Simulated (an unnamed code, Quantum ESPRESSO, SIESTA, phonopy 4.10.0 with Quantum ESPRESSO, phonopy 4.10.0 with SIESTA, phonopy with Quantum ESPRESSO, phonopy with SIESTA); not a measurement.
## ZrC (Fm-3m): converging finite-displacement phonons

Wanted: convergence of finite-displacement phonons of ZrC (Fm-3m).

Calculated with Quantum ESPRESSO 7.5; DFT PBEsol, plane waves, GBRV ultrasoft pseudopotentials (first level).

The database entry behind the starting cell differs from later determinations by our own check (an axis about 0.7 % long against later determinations), so it need not match the best structure at ambient conditions.

## (1) Starting point

The structure is cubic, space group Fm-3m (No. 225). The conventional cell has a = 4.730 Å, b = 4.730 Å, c = 4.730 Å, α = 90.00°, β = 90.00°, γ = 90.00°. Zr has 6 C at 2.37 Å nearest. Nearest to C lie 6 Zr at 2.37 Å. Farther neighbours are not listed.

## (2) A probe with smearing

A cheap run with smearing and empty bands tells whether the crystal has a gap, which sets the smearing width and the k meshes later on.

This step: DFT PBEsol, scalar-relativistic, plane waves, PAW; PAW set soft_1 (unnamed code).

Input file input.yaml:

```yaml
crystal:
  lattice:
    - [-2.365, 0.0, 2.365]
    - [0.0, 2.365, 2.365]
    - [-2.365, 2.365, 0.0]
  atoms:
    - { symbol: Zr, position: [0.5, 0.5, 0.5] }
    - { symbol: C, position: [0.0, 0.0, 0.0] }
kpoints:
  mp_grid: { grid: [6, 6, 6] }
hamiltonian:
  xc: pbesol
  pseudopotentials: { kind: paw, paw: { folder: soft_1 }, xc_functional: pbe }
scf:
  occupations: { method: gaussian, width: 0.1 }
output:
  forces: true
  stress: true
  eigenvalues: true
```

On the command line:

```sh
> dft run input.yaml --threads 4 --pin off --max-ram 9216MiB --backend cpu --events-out ev --progress --plain --runs-dir out
```

Numbers of over 12 decimals in the logs are rounded to 6 here.

Output:

```text
Engine: dft, aarch64-unknown-linux-gnu
Pseudopotentials: kind: paw
Pseudopotential: Zr, paw, valence charge 12, recommended cutoff 420 eV (normal), soft_1/Zr.paw
Pseudopotential: C, paw, valence charge 4, recommended cutoff 420 eV (normal), soft_1/C.paw
Functional definition: PBEsol
  exchange = pbesol_x
  correlation = pbesol_c
Crystal: 2 atoms, lattice volume = 26.456 Å³
Basis set: ecut = 420 eV, 531 PW (Γ), exchange–correlation on 48×48×48 points (8 copies of the dense FFT grid, shifted against one another)
Bands: 12, of which v1, the nominal top of the filled ones, is band 8 counted from 1 (7 counted from 0)
Symmetry: 48 space group operations
Space group: Fm-3m (ITA 225), of the structure as read, at distance tolerance 3.0e-5 Å
k-points: 16 of 216
Non-local potential: Zr, projectors of the file, l = 0: 3, l = 1: 2, l = 2: 2, l = 3: 1
Non-local potential: C, projectors of the file, l = 0: 2, l = 1: 2, l = 2: 1
[...]
E_ewald      = -1275.863827
  E_core_change = 0.186821  (= ΣΔE_core)
  E_smearing   = -0.000697  (= −TS)
  E_closure    = 0.000000  (closes the sum)
  Σ components = -4377.158216   (vs F -4377.158216, Δ=0.00e0)
--- Forces (eV/Å), atoms counted from 1 ---
  atom   1  Zr    -0.00000000    -0.00000000     0.00000000
  atom   2  C      0.00000000     0.00000000     0.00000000
  max |Σ_I F_I| component: 3.65e-29 eV/Å
--- Stress (GPa, compression-positive) ---
       -8.338209       0.000000      -0.000000
        0.000000      -8.338209      -0.000000
        0.000000      -0.000000      -8.338209
  P = ⅓ Tr σ = -8.3382 GPa (-83.382 kbar)
--- Band table (eV; the first three rows and the last of 16) ---
  k-point 0: bands = [... 4 lower, 3.1917, 15.3642, 15.3642, 15.3642, 15.4527, 15.4527, 15.4527, 17.1549]
  k-point 1: bands = [... 4 lower, 3.7838, 12.9952, 13.5450, 13.5450, 16.2122, 16.2122, 16.6473, 19.4634]
  k-point 2: bands = [... 4 lower, 5.1876, 10.5010, 12.0502, 12.0502, 17.7252, 17.7252, 17.8140, 22.5969]
  k-point 15: bands = [... 4 lower, 4.8768, 12.1316, 12.1475, 12.3607, 16.2191, 18.9052, 19.9460, 20.5382]
[key lines of the parts left out:]
SCF converged after 6 iterations
Free energy (F): -4377.158216 eV
Fermi energy:    14.332318 eV
```

The job ended after 1.4 s (4 threads of Arm Neoverse V1, shared host; peak memory 0.26 GiB).

Worked out from the results:

- pressure: -8.338 GPa
- volume per atom: 13.23 Å³
- gap on the k-mesh: 0 eV

No gap opens on this mesh, so smearing is kept; the start stands at -8.3 GPa.

## (3) The level's own cell, Quantum ESPRESSO PBEsol

A level has its own equilibrium cell, which is sought here; levels that aren't relaxed below take the first one's cell. Plane waves with GBRV ultrasoft potentials: the basis doesn't move with the atoms and converges with the cutoff.

This step: DFT PBEsol, plane waves, GBRV ultrasoft pseudopotentials (Quantum ESPRESSO 7.5).

Input file relax.py:

```python
import os
import numpy as np
from ase.io import read, write
from ase.calculators.espresso import Espresso, EspressoProfile
from ase.constraints import FixSymmetry
from ase.optimize import BFGS
from ase.filters import FrechetCellFilter

def calculator(label):
    return Espresso(profile=EspressoProfile(command='mpirun -n 4 pw.x -nk 4', pseudo_dir=os.path.abspath('pseudo')), directory=label,
                    pseudopotentials={'Zr': 'Zr.upf', 'C': 'C.upf'}, kpts=(16, 16, 16),
                    input_data=dict(ecutwfc=61.0, ecutrho=366.0, occupations='smearing', smearing='fd', degauss=0.00735, conv_thr=1e-10,
                                    mixing_beta=0.7, electron_maxstep=200, tprnfor=True, tstress=True))

atoms = read('POSCAR')
atoms.set_constraint(FixSymmetry(atoms, symprec=1e-3))
atoms.calc = calculator('relax')
opt = BFGS(FrechetCellFilter(atoms), trajectory='relax.traj')
if not opt.run(fmax=0.002, steps=80):
    raise RuntimeError('relaxation not converged')
print('cell', atoms.cell.cellpar().round(4), 'volume per atom', round(atoms.get_volume() / len(atoms), 4))
```

Input file POSCAR:

```
Zr C 
 1.0000000000000000
    -2.3650000000000002    0.0000000000000000    2.3650000000000002
     0.0000000000000000    2.3650000000000002    2.3650000000000002
    -2.3650000000000002    2.3650000000000002    0.0000000000000000
 Zr  C  
   1   1
Direct
  0.5000000000000000  0.5000000000000000  0.5000000000000000
 -0.0000000000000000  0.0000000000000000 -0.0000000000000000
```

On the command line:

```sh
> python relax.py
```

Output:

```text
[clock times left out]
Step          Energy          fmax
BFGS:    0    -1506.708814        0.707613
BFGS:    1    -1506.726153        0.441850
BFGS:    2    -1506.736720        0.018909
BFGS:    3    -1506.736748        0.000467
cell [ 3.301  3.301  3.301 60.    60.    60.   ] volume per atom 12.7177
```

Step by step:

```csv
step,energy less that of the first step (eV),volume (Å³)
1,0.0000,26.46
2,-0.0173,26.06
3,-0.0279,25.41
4,-0.0279,25.44
```

| conventional cell, symmetrised | before | after | change |
| --- | --- | --- | --- |
| a (Å) | 4.730 | 4.668 | -1.3 % |
| b (Å) | 4.730 | 4.668 | -1.3 % |
| c (Å) | 4.730 | 4.668 | -1.3 % |
| volume (Å³/atom) | 13.23 | 12.72 | -3.9 % |

The relaxed structure:

```
Zr C
1.0
    -2.33419    0.00000    2.33419
     0.00000    2.33419    2.33419
    -2.33419    2.33419    0.00000
Zr C
1 1
Cartesian
  -2.3342 2.3342 2.3342
  0.0000 0.0000 0.0000
```

Numbers from this step:

- volume per atom: 12.72 Å³

The cutoff is raised for this step, since the stress converges more slowly than the forces and a low one would shrink the cell.

## (4) Forces on displaced atoms, Quantum ESPRESSO PBEsol (own cell)

At the zone centre all cells move alike, so single atoms of the unit cell are moved, by 0.02 Å along the few directions that symmetry leaves unlike. A plane-wave run of another program serves as the yardstick of the series.

Input file forces.py:

```python
import os
import numpy as np
from ase.io import read, write
from ase.calculators.espresso import Espresso, EspressoProfile
from glob import glob

def calculator(label):
    return Espresso(profile=EspressoProfile(command='mpirun -n 4 pw.x -nk 4', pseudo_dir=os.path.abspath('pseudo')), directory=label,
                    pseudopotentials={'Zr': 'Zr.upf', 'C': 'C.upf'}, kpts=(16, 16, 16),
                    input_data=dict(ecutwfc=45.0, ecutrho=270.0, occupations='smearing', smearing='fd', degauss=0.00735, conv_thr=1e-10,
                                    mixing_beta=0.7, electron_maxstep=200, tprnfor=True, tstress=False))

forces = []
for name in sorted(glob('POSCAR-*')):
    atoms = read(name, format='vasp')
    atoms.calc = calculator(name.replace('POSCAR', 'disp'))
    forces.append(atoms.get_forces())
    print(name, 'energy', round(atoms.get_potential_energy(), 6), 'eV  largest force', round(float(abs(forces[-1]).max()), 5), 'eV/A', flush=True)
np.save('forces.npy', np.array(forces))
```

Input file POSCAR:

```
Zr C 
 1.0000000000000000
    -2.3341907000000006    0.0000000000000000    2.3341907000000011
     0.0000000000000000    2.3341907000000011    2.3341907000000011
    -2.3341907000000006    2.3341907000000011    0.0000000000000000
 Zr  C  
   1   1
Direct
  0.4999999999999999  0.5000000000000001  0.4999999999999999
  0.0000000000000000  0.0000000000000000 -0.0000000000000000
```

Input file displace.py:

```python
import phonopy
from phonopy.interface.calculator import read_crystal_structure, write_supercells_with_displacements

cell, info = read_crystal_structure('POSCAR', interface_mode='vasp')
ph = phonopy.Phonopy(cell, supercell_matrix=[1, 1, 1], primitive_matrix='P')
ph.generate_displacements(distance=0.02)
write_supercells_with_displacements('vasp', ph.supercell, ph.supercells_with_displacements)
ph.save('phonopy_disp.yaml')
print(len(ph.supercells_with_displacements), 'displaced supercells of', len(ph.supercell), 'atoms')
```

On the command line:

```sh
> python displace.py
> python forces.py
```

Output:

```text
POSCAR-001 energy -1506.732967 eV  largest force 0.10798 eV/A
POSCAR-002 energy -1506.732967 eV  largest force 0.10798 eV/A
```

The largest force component is 0.11 eV/Å. The forces are taken at 45 Ry, well under the cutoff of the relaxation, so they carry a larger basis error.

## (5) From forces to phonons, Quantum ESPRESSO PBEsol (own cell)

Forces over shifts give the constants, symmetry fills in the rest, and the drift of the forces is removed so that the acoustic modes vanish at Γ.

Input file phonons.py:

```python
import numpy as np
import phonopy

ph = phonopy.load('phonopy_disp.yaml', produce_fc=False, is_nac=False)
f = np.load('forces.npy')
ph.forces = f - f.mean(axis=1, keepdims=True)
ph.produce_force_constants()
ph.symmetrize_force_constants()
ph.run_qpoints([[0, 0, 0]])
print('THz', np.round(ph.qpoints.frequencies[0], 3))
ph.set_irreps([0, 0, 0], degeneracy_tolerance=0.05)
ph.show_irreps()
```

On the command line:

```sh
> python phonons.py
```

Output:

```text
THz [ 0.    0.    0.   13.26 13.26 13.26]

-------------------------------
  Irreducible representations
-------------------------------
q-point: [0. 0. 0.]
Point group: m-3m
Point group at q-point: m-3m

Original rotation matrices:

     1         2         3         4         5         6
 --------  --------  --------  --------  --------  --------
  1  0  0  -1  0  0   1  1  1  -1 -1 -1   0  1  0   0 -1  0
  0  1  0   0 -1  0   0  0 -1   0  0  1   1  0  0  -1  0  0
  0  0  1   0  0 -1  -1  0  0   1  0  0  -1 -1 -1   1  1  1

     7         8         9        10        11        12
 --------  --------  --------  --------  --------  --------
  0  0 -1   0  0  1   0  0  1   0  0 -1  -1  0  0   1  0  0
  1  1  1  -1 -1 -1  -1 -1 -1   1  1  1   0 -1  0   0  1  0
  0 -1  0   0  1  0   1  0  0  -1  0  0   1  1  1  -1 -1 -1

    13        14        15        16        17        18
 --------  --------  --------  --------  --------  --------
 -1 -1 -1   1  1  1   0 -1  0   0  1  0   0  0  1   0  0 -1
  0  0  1   0  0 -1  -1  0  0   1  0  0   0  1  0   0 -1  0
  0  1  0   0 -1  0   0  0 -1   0  0  1  -1 -1 -1   1  1  1

    19        20        21        22        23        24
 --------  --------  --------  --------  --------  --------
 -1  0  0   1  0  0  -1 -1 -1   1  1  1   0 -1  0   0  1  0
  0  0 -1   0  0  1   1  0  0  -1  0  0   1  1  1  -1 -1 -1
  0 -1  0   0  1  0   0  0  1   0  0 -1  -1  0  0   1  0  0

    25        26        27        28        29        30
 --------  --------  --------  --------  --------  --------
  1  0  0  -1  0  0   1  1  1  -1 -1 -1   0  1  0   0 -1  0
 -1 -1 -1   1  1  1   0 -1  0   0  1  0   0  0  1   0  0 -1
  0  1  0   0 -1  0   0  0 -1   0  0  1   1  0  0  -1  0  0

    31        32        33        34        35        36
 --------  --------  --------  --------  --------  --------
  0  0 -1   0  0  1  -1 -1 -1   1  1  1   0 -1  0   0  1  0
[...]
37        38        39        40        41        42
 --------  --------  --------  --------  --------  --------
[...]
43        44        45        46        47        48
 --------  --------  --------  --------  --------  --------
[...]
Transformation matrix:

-0.500  0.000 -0.500
 0.000  0.500  0.500
 0.500  0.500  0.000

Rotation matrices after transformation matrix:

     E         i        C4        S4       C4^2       sgh
 --------  --------  --------  --------  --------  --------
[...]
C4        S4       C4^2       sgh       C2        sgd
 --------  --------  --------  --------  --------  --------
[...]
C4^2       sgh       C2        sgd       C3        S6
 --------  --------  --------  --------  --------  --------
[...]
C2        sgd       C3        S6        C4        S4
 --------  --------  --------  --------  --------  --------
[...]
C3        S6        C2        sgd       C3        S6
 --------  --------  --------  --------  --------  --------
[...]
C4        S4        C3        S6        C4        S4
 --------  --------  --------  --------  --------  --------
[...]
0  1  0   0 -1  0   0  0  1   0  0 -1   0  0  1   0  0 -1
  1  0  0  -1  0  0   1  0  0  -1  0  0   0 -1  0   0  1  0

    C3        S6        C2        sgd       C3        S6
 --------  --------  --------  --------  --------  --------
  0 -1  0   0  1  0  -1  0  0   1  0  0   0 -1  0   0  1  0
  0  0  1   0  0 -1   0  0  1   0  0 -1   0  0 -1   0  0  1
 -1  0  0   1  0  0   0  1  0   0 -1  0   1  0  0  -1  0  0

    C2        sgd       C3        S6        C4        S4
 --------  --------  --------  --------  --------  --------
 -1  0  0   1  0  0   0  1  0   0 -1  0   1  0  0  -1  0  0
  0  0 -1   0  0  1   0  0 -1   0  0  1   0  0 -1   0  0  1
  0 -1  0   0  1  0  -1  0  0   1  0  0   0  1  0   0 -1  0

Character table:

  1 (  -0.000): T1u
    ( 3,   0.0) ( 3, 180.0) ( 1,   0.0) ( 1, 180.0) ( 1, 180.0) ( 1,   0.0)
    ( 1,   0.0) ( 1, 180.0) ( 1, 180.0) ( 1,   0.0) ( 1, 180.0) ( 1,   0.0)
    ( 1, 180.0) ( 1,   0.0) ( 1, 180.0) ( 1,   0.0) ( 0,   0.0) ( 0,   0.0)
    ( 1, 180.0) ( 1,   0.0) ( 0,   0.0) ( 0,   0.0) ( 1,   0.0) ( 1, 180.0)
    ( 0,   0.0) ( 0,   0.0) ( 1, 180.0) ( 1,   0.0) ( 0,   0.0) ( 0,   0.0)
    ( 1,   0.0) ( 1, 180.0) ( 0,   0.0) ( 0,   0.0) ( 1,   0.0) ( 1, 180.0)
    ( 0,   0.0) ( 0,   0.0) ( 1, 180.0) ( 1,   0.0) ( 0,   0.0) ( 0,   0.0)
    ( 1, 180.0) ( 1,   0.0) ( 0,   0.0) ( 0,   0.0) ( 1,   0.0) ( 1, 180.0)

  4 (  13.260): T1u
    ( 3,   0.0) ( 3, 180.0) ( 1,   0.0) ( 1, 180.0) ( 1, 180.0) ( 1,   0.0)
    ( 1,   0.0) ( 1, 180.0) ( 1, 180.0) ( 1,   0.0) ( 1, 180.0) ( 1,   0.0)
    ( 1, 180.0) ( 1,   0.0) ( 1, 180.0) ( 1,   0.0) ( 0,   0.0) ( 0,   0.0)
    ( 1, 180.0) ( 1,   0.0) ( 0,   0.0) ( 0,   0.0) ( 1,   0.0) ( 1, 180.0)
    ( 0,   0.0) ( 0,   0.0) ( 1, 180.0) ( 1,   0.0) ( 0,   0.0) ( 0,   0.0)
    ( 1,   0.0) ( 1, 180.0) ( 0,   0.0) ( 0,   0.0) ( 1,   0.0) ( 1, 180.0)
    ( 0,   0.0) ( 0,   0.0) ( 1, 180.0) ( 1,   0.0) ( 0,   0.0) ( 0,   0.0)
    ( 1, 180.0) ( 1,   0.0) ( 0,   0.0) ( 0,   0.0) ( 1,   0.0) ( 1, 180.0)
```

Worked out from the results:

- highest optical zone-centre mode (no LO-TO term): 442.3 cm⁻¹
- lowest optical zone-centre mode: 442.3 cm⁻¹

No LO-TO term; unit eigenvectors of the mass-weighted matrix. Modes at Γ, with each element's share of the kinetic energy:

```
mode  frequency (cm⁻¹)  symmetry  Zr %  C %
   1               0.0       T1u    88   12
   2               0.0       T1u    88   12
   3               0.0       T1u    88   12
   4             442.3       T1u    12   88
   5             442.3       T1u    12   88
   6             442.3       T1u    12   88
```

Displacements in mode 5 (442.3 cm⁻¹), the largest set to 1:
```
Zr1  0.00  0.00 -0.13
C2   0.00  0.00  1.00
```

The lowest optical mode at Γ lies at 442 cm⁻¹.

## (6) Forces on displaced atoms, basis TZP

Each added shell lets the density follow the moving atom better, at a higher cost. Strictly confined atomic orbitals (TZP) keep the basis small; forces then carry an error of the basis and a ripple from the real-space grid.

This step: DFT PBEsol, numerical atomic orbitals (TZP), PseudoDojo norm-conserving pseudopotentials converted to PSML (SIESTA 5.4.2).

Input file forces.py:

```python
import os
import numpy as np
from ase.io import read, write
from ase.units import Rydberg
from ase.calculators.siesta import Siesta
from ase.calculators.siesta.parameters import Species
from glob import glob

def calculator(label):
    return Siesta(label='siesta', directory=label, command='mpirun -n 4 siesta < PREFIX.fdf > PREFIX.out', xc='PBEsol', basis_set='TZP',
                  energy_shift=0.002 * Rydberg, mesh_cutoff=800 * Rydberg, spin='non-polarized', pseudo_path=os.path.abspath('pseudo'), symlink_pseudos=True,
                  species=[Species(symbol=e, basis_set='TZP', pseudopotential=e + '.psml') for e in ['Zr', 'C']],
                  fdf_arguments={'kgrid.MonkhorstPack': ['16 0 0 0.0', '0 16 0 0.0', '0 0 16 0.0'], 'SCF.DM.Tolerance': 1e-6, 'MaxSCFIterations': 200, 'SCF.MustConverge': True,
                                 'ElectronicTemperature': '0.1 eV', 'SCF.Mixer.Weight': 0.2, 'SCF.Mixer.History': 8, 'Diag.ParallelOverK': True,
                                 'Grid.CellSampling': ['0.5 0.5 0.0', '0.5 0.0 0.5', '0.0 0.5 0.5']})

forces = []
for name in sorted(glob('POSCAR-*')):
    atoms = read(name, format='vasp')
    atoms.calc = calculator(name.replace('POSCAR', 'disp'))
    forces.append(atoms.get_forces())
    print(name, 'energy', round(atoms.get_potential_energy(), 6), 'eV  largest force', round(float(abs(forces[-1]).max()), 5), 'eV/A', flush=True)
np.save('forces.npy', np.array(forces))
```

POSCAR is that of step 4.

displace.py is that of step 4.

On the command line:

```sh
> python displace.py
> python forces.py
```

Output:

```text
POSCAR-001 energy -1541.735698 eV  largest force 0.11471 eV/A
POSCAR-002 energy -1541.735699 eV  largest force 0.11482 eV/A
```

The largest force component is 0.11 eV/Å.

## (7) From forces to phonons, basis TZP

phonons.py is that of step 5.

On the command line:

```sh
> python phonons.py
```

Output:

```text
THz [ 0.     0.     0.    13.668 13.668 13.668]

-------------------------------
  Irreducible representations
-------------------------------
q-point: [0. 0. 0.]
Point group: m-3m
Point group at q-point: m-3m

Original rotation matrices:

     1         2         3         4         5         6
 --------  --------  --------  --------  --------  --------
  1  0  0  -1  0  0   1  1  1  -1 -1 -1   0  1  0   0 -1  0
  0  1  0   0 -1  0   0  0 -1   0  0  1   1  0  0  -1  0  0
  0  0  1   0  0 -1  -1  0  0   1  0  0  -1 -1 -1   1  1  1

     7         8         9        10        11        12
 --------  --------  --------  --------  --------  --------
[...]
13        14        15        16        17        18
 --------  --------  --------  --------  --------  --------
[...]
37        38        39        40        41        42
[...]
43        44        45        46        47        48
[...]
Transformation matrix:

-0.500  0.000 -0.500
 0.000  0.500  0.500
 0.500  0.500  0.000

[...]
C4        S4       C4^2       sgh       C2        sgd
[...]
C4^2       sgh       C2        sgd       C3        S6
[...]
C2        sgd       C3        S6        C4        S4
[...]
C3        S6        C2        sgd       C3        S6
[...]
C4        S4        C3        S6        C4        S4
[...]
C3        S6        C2        sgd       C3        S6
 --------  --------  --------  --------  --------  --------
[...]
C2        sgd       C3        S6        C4        S4
 --------  --------  --------  --------  --------  --------
[...]
0  0 -1   0  0  1   0  0 -1   0  0  1   0  0 -1   0  0  1
  0 -1  0   0  1  0  -1  0  0   1  0  0   0  1  0   0 -1  0

Character table:

  1 (  -0.000): T1u
    ( 3,   0.0) ( 3, 180.0) ( 1,   0.0) ( 1, 180.0) ( 1, 180.0) ( 1,   0.0)
    ( 1,   0.0) ( 1, 180.0) ( 1, 180.0) ( 1,   0.0) ( 1, 180.0) ( 1,   0.0)
    ( 1, 180.0) ( 1,   0.0) ( 1, 180.0) ( 1,   0.0) ( 0,   0.0) ( 0,   0.0)
[...]
4 (  13.668): T1u
[...]
( 0,   0.0) ( 0,   0.0) ( 1, 180.0) ( 1,   0.0) ( 0,   0.0) ( 0,   0.0)
    ( 1, 180.0) ( 1,   0.0) ( 0,   0.0) ( 0,   0.0) ( 1,   0.0) ( 1, 180.0)
```

The highest optical mode goes from 442 cm⁻¹ in the first run to 456 cm⁻¹ in the same cell.

## (8) Side by side: Quantum ESPRESSO PBEsol GBRV ultrasoft 45 (own cell) and SIESTA PBEsol TZP

Both runs label their modes, so like is set beside like.

Numbers from this step:

* root-mean-square difference: 13.6 cm⁻¹
* largest difference: 13.6 cm⁻¹

Optical modes, paired by symmetry label. Frequencies side by side, by row:

| q (reciprocal lattice) | mode | Quantum ESPRESSO PBEsol GBRV ultrasoft 45 (own cell) (cm⁻¹) | SIESTA PBEsol TZP (cm⁻¹) |
| --- | --- | --- | --- |
| 0 0 0 | 4 | 442.3 | 455.9 |
| 0 0 0 | 5 | 442.3 | 455.9 |
| 0 0 0 | 6 | 442.3 | 455.9 |

The largest difference on the solved modes is 13.6 cm⁻¹, 3.1 % of the first level's highest frequency, on a mode that goes from 442 to 456 cm⁻¹.

(Continued in part 2 of 3.)

[Host names and launcher messages were left out of these logs when they were recorded.]

[Logs are printed without paths, hosts, clocks, repeated set-up lines and the standing remarks that a program may print on its own settings, such as how far it seeks lower states.]

[Hosts, paths, dates, database ids (printed as entryN), source tags and the programs' standing remarks are cut or masked in the printed files.]
